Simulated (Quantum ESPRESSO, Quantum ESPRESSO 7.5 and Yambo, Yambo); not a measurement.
**LiBr (Fm-3m): Bethe-Salpeter spectra with Yambo**

Wanted: excitons and ε₂ of LiBr (Fm-3m), with cost.

Method: PBE and many-body steps on it, plane waves, in Quantum ESPRESSO 7.5 and Yambo 5.3.0.

**1. Set-up**

The structure is cubic, space group Fm-3m (No. 225). Conventional cell: a = 5.501 Å, b = 5.501 Å, c = 5.501 Å, α = 90.00°, β = 90.00°, γ = 90.00°. Nearest to Li lie 6 Br at 2.75 Å. Br has 6 Li at 2.75 Å nearest. Farther neighbours and most contacts between anions are not listed.

The cell and positions come from the Crystallography Open Database and are kept as given unless a step says otherwise.

**2. Empty states on the mesh, 4×4×4 mesh, 104 bands**

This step: Quantum ESPRESSO 7.5; DFT, PBE, plane waves, norm-conserving pseudopotentials.

The sums over transitions need many empty states on a uniform mesh; this step solves for them.

pw.in

```
&control
  calculation = 'nscf'
  prefix = 'x'
  outdir = 'o'
  pseudo_dir = 'pseudo'
/
&system
  ibrav = 0
  nat = 2
  ntyp = 2
  ecutwfc = 76.0
  nbnd = 104
  force_symmorphic = .true.
/
&electrons
  conv_thr = 1e-9
  electron_maxstep = 80
  diago_full_acc = .true.
  diago_thr_init = 5e-6
/
ATOMIC_SPECIES
  Li 6.94 Li.upf
  Br 79.904 Br.upf
CELL_PARAMETERS angstrom
  0.0000000000 2.7506500000 2.7506500000
  2.7506500000 0.0000000000 2.7506500000
  2.7506500000 2.7506500000 0.0000000000
ATOMIC_POSITIONS crystal
  Li 0.0000000000 0.0000000000 0.0000000000
  Br 0.5000000000 0.5000000000 0.5000000000
K_POINTS automatic
  4 4 4 0 0 0
```

Launch:

```console
> OMP_NUM_THREADS=1 mpirun -n 8 pw.x -nk 4 -in pw.in > pw.out
```

The log of the run:

```text
Program PWSCF v.7.5 starts

     This program is part of the open-source Quantum ESPRESSO suite
     for quantum simulation of materials; please cite
         "P. Giannozzi et al., J. Phys.:Condens. Matter 21 395502 (2009);
         "P. Giannozzi et al., J. Phys.:Condens. Matter 29 465901 (2017);
         "P. Giannozzi et al., J. Chem. Phys. 152 154105 (2020);
     in publications or presentations arising from this work. More details at

     Atomic positions and unit cell read from directory:
     o/x.save/

     Message from routine setup:
[...]
k =-0.3536-0.3536 0.3536 (  3142 PWs)   bands (ev):

[...]
88.8228  88.8228  89.3939  90.5695  91.6243  91.6243  91.7401  92.5490
    95.0319  95.0319  95.0492  95.0492  97.6191  97.7844  97.8386  97.8386

          k = 0.3536 0.0000 0.0000 (  3122 PWs)   bands (ev):

     [... further k-points ...]

     highest occupied, lowest unoccupied level (ev):     3.6882    8.6263

     XML data file, pseudopotentials, collected wavefunctions

=------------------------------------------------------------------------------=
   JOB DONE.
=------------------------------------------------------------------------------=
```

Run time: 2.8 s. Hardware: 8 MPI ranks of AMD EPYC 9B14 (Zen 4), shared host; peak memory 0.52 GiB.

This step gave:

| Quantity | Value |
| --- | --- |
| gap | 4.938 eV |
| k of the valence top | 0, 0, 0 |
| k of the conduction bottom | 0, 0, 0 |
| least direct gap | 4.938 eV |
| k points computed | 8 |
| lowest point of the top converged band, above the valence top | 91.8392 eV |

On this mesh the gap is 4.938 eV.

The density comes from a self-consistent run that is not shown.

**3. Conversion and set-up**

This step: Yambo 5.3.0; conversion and set-up on PBE, plane waves, norm-conserving pseudopotentials.

The states are converted to the many-body program's format and the q mesh is built.

Launch:

```console
> (cd o/x.save; p2y > p2y.log; mv SAVE ../..); yambo > setup.log
```

The log of the run:

```text
 Yambo, version 5.3.0

 [02] CORE Variables Setup
 =========================

  [02.01] Unit cells
  ==================

  Cell kind             :  FCC
  Atoms in the cell     :  Li  Br
  number of Li atoms    :  1
  number of Br atoms    :  1

  List of atomic masses
  Mass of Li    :  6.940000
  Mass of Br    :  79.90400

  List of atomic coordinates    : [cc]
  Li1       :  0.000000  0.000000  0.000000  order 1
  Br1       :  5.197975  5.197975  5.197975  order 2

  Alat factors          :  5.197975  5.197975  5.197975 [a.u.]
  Direct lattice volume :  280.8876 [a.u.]
[...]
==========================================

 IBZ Q-points                                      :   8
 BZ  Q-points                                      :   64

 K/Q-points units:
 rlu = crystal or reduced units; cc = cartesian coordinates; iku = interal k-units

 Q [1]          [rlu]:  0.000000  0.000000  0.000000
 Q [2]          [rlu]: -0.97745E-17 -0.97745E-17  0.25000
 Q [3]          [rlu]:  0.19549E-16  0.19549E-16 -0.50000
[...]
Q [7]          [rlu]:  0.25816E-17 -0.50000     -0.50000
 Q [8]          [rlu]:  0.250000 -0.500000 -0.250000

  [03.01] X indexes
  =================

   [03.01.01] Sigma indexes
   ========================

 [06] Game Over & Game summary
```

Hardware: 1 MPI rank.

**4. Screening and self-energy, 4×4×4 mesh, 104 bands, screening to 163.3 eV**

G0W0 replaces the xc potential by the self-energy, built once from these orbitals. Only a window of levels is corrected, while the sums run over the empty bands that the input names.

This step: G0W0 on PBE, plane waves, norm-conserving pseudopotentials.

gw1.in

```
HF_and_locXC
gw0
dyson
ppa
em1d
rim_cut
RandQpts= 1000000
RandGvec= 1 RL
EXXRLvcs= 76 Ry
VXCRLvcs= 304 Ry
Chimod= "HARTREE"
% BndsRnXp
 1 | 104 |
%
NGsBlkXp= 12 Ry
% LongDrXp
 1 | 1 | 1 |
%
% GbndRnge
 1 | 104 |
%
DysSolver= "n"
ExtendOut
PPAPntXp= 27.21138 eV
% QPkrange
 1 | 1 | 9 | 12 |
%
```

Launch:

```console
> OMP_NUM_THREADS=1 mpirun -n 8 yambo -F gw1.in -J gw1 -C gw1 > gw1.log
```

The log of the run:

```text
 Yambo, version 5.3.0

 [02] CORE Variables Setup
 =========================

  [... cell, symmetries and grids as in the set-up ...]

  [02.05] Energies & Occupations
  ==============================

  [X] === General ===
  [X] Electronic Temperature                        :  0.000000  0.000000 [eV K]
  [X] Bosonic    Temperature                        :  0.000000  0.000000 [eV K]
  [X] Finite Temperature mode                       : no
  [X] El. density                                   :  0.48050E+24 [cm-3]
[...]
Sx RL components                                 :   3215

   QP @ state[ 1 ] K range                          :  1  1
   QP @ state[ 1 ] b range                          :   9  12
   GF energies kind                                 : Perdew, Burke & Ernzerhof(X)+Perdew, Burke & Ernzerhof(C)
   GF WF`s kind                                     : Perdew, Burke & Ernzerhof(X)+Perdew, Burke & Ernzerhof(C)
   Xs energies kind                                 : Perdew, Burke & Ernzerhof(X)+Perdew, Burke & Ernzerhof(C)
   Xs WF`s kind                                     : Perdew, Burke & Ernzerhof(X)+Perdew, Burke & Ernzerhof(C)

 [11] Game Over & Game summary
```

This step gave:

```yaml
g0w0_gap_on_the_points_computed: 7.834 eV
starting_gap_on_the_mesh: 4.938 eV
k_of_the_valence_top: 0, 0, 0
k_of_the_conduction_bottom: 0, 0, 0
least_direct_g0w0_gap_on_the_computed_points: 7.834 eV
```

The gap on the mesh goes from 4.94 eV to 7.83 eV, a correction of +2.90 eV.

The gap opens by 2.896 eV; the next steps shift the empty bands rigidly by 2.896 eV.

**5. Empty states on the mesh, 4×4×4 mesh, 19 bands**

This step: Quantum ESPRESSO 7.5; DFT, PBE, plane waves, norm-conserving pseudopotentials.

pw.in, as its differences from that of step 2:

```diff
@@ -11,3 +11,3 @@
   ecutwfc = 76.0
-  nbnd = 104
+  nbnd = 19
   force_symmorphic = .true.
```

Launch:

```console
> OMP_NUM_THREADS=1 mpirun -n 8 pw.x -nk 4 -in pw.in > pw.out
```

The log of the run:

```text
[banner, memory and clock lines left out]
Program PWSCF v.7.5 starts

     Atomic positions and unit cell read from directory:
     o/x.save/

     Message from routine setup:
     using ibrav=0 with symmetry is DISCOURAGED, use correct ibrav instead

     bravais-lattice index     =            0
     lattice parameter (alat)  =       7.3510  a.u.
     unit-cell volume          =     280.8876 (a.u.)^3
     number of atoms/cell      =            2
     number of atomic types    =            2
     number of electrons       =        20.00
[...]
-55.1748 -55.1748 -55.1720 -55.1720 -55.1720 -40.6642  -9.5235   2.0167
     3.5501   3.5501   9.6593  12.8955  12.8955  13.4294  16.0628  16.0628
    16.6885  21.5052  21.5052

          k =-0.3536-0.3536 0.3536 (  3142 PWs)   bands (ev):

   -55.1748 -55.1748 -55.1720 -55.1720 -55.1720 -40.6637  -9.2768   0.8146
     3.4271   3.4271   9.3185  11.8046  11.8046  15.4406  17.7481  19.4925
    19.4925  20.2976  21.3641

          k = 0.3536 0.0000 0.0000 (  3122 PWs)   bands (ev):

     [... further k-points ...]

     highest occupied, lowest unoccupied level (ev):     3.6882    8.6263

     XML data file, pseudopotentials, collected wavefunctions
```

Wall time 1.2 s (8 MPI ranks); peak memory 0.05 GiB; 7.9 s of CPU time.

This step gave:

| Item | Value |
| --- | --- |
| gap | 4.938 eV |
| k of the valence top | 0, 0, 0 |
| k of the conduction bottom | 0, 0, 0 |
| least direct gap | 4.938 eV |
| k points computed | 8 |
| lowest point of the top converged band, above the valence top | 13.24 eV |

On this mesh the gap is 4.938 eV.

**6. Conversion and set-up**

This step: Yambo 5.3.0; conversion and set-up on PBE, plane waves, norm-conserving pseudopotentials.

Launch:

```console
> (cd o/x.save; p2y > p2y.log; mv SAVE ../..); yambo > setup.log
```

The log of the run:

```text
 Yambo, version 5.3.0

 [02] CORE Variables Setup
 =========================

  [02.01] Unit cells
  ==================

  Cell kind             :  FCC
  Atoms in the cell     :  Li  Br
  number of Li atoms    :  1
  number of Br atoms    :  1

  List of atomic masses
  Mass of Li    :  6.940000
  Mass of Br    :  79.90400

  List of atomic coordinates    : [cc]
  Li1       :  0.000000  0.000000  0.000000  order 1
  Br1       :  5.197975  5.197975  5.197975  order 2

  Alat factors          :  5.197975  5.197975  5.197975 [a.u.]
  Direct lattice volume :  280.8876 [a.u.]
[...]
==========================================

 IBZ Q-points                                      :   8
 BZ  Q-points                                      :   64

 K/Q-points units:
 rlu = crystal or reduced units; cc = cartesian coordinates; iku = interal k-units

 Q [1]          [rlu]:  0.000000  0.000000  0.000000
 Q [2]          [rlu]: -0.97745E-17 -0.97745E-17  0.25000
 Q [3]          [rlu]:  0.19549E-16  0.19549E-16 -0.50000
[...]
Q [7]          [rlu]:  0.25816E-17 -0.50000     -0.50000
 Q [8]          [rlu]:  0.250000 -0.500000 -0.250000

  [03.01] X indexes
  =================

   [03.01.01] Sigma indexes
   ========================

 [06] Game Over & Game summary
```

(Continued in part 2 of 4.)

[Paths, hosts, dates, memory and timing lines, banners, echoed tables and standing remarks are left out of the program output.]

[Logs are printed without paths, hosts, clocks, repeated set-up lines and the standing remarks that a program may print on its own settings, such as how far it seeks lower states.]

[Runs of the session that timed out or met a known fault of the program may be left out.]

[Hosts, paths, dates, database ids (printed as entryN), source tags and the programs' standing remarks are cut or masked in the printed files.]
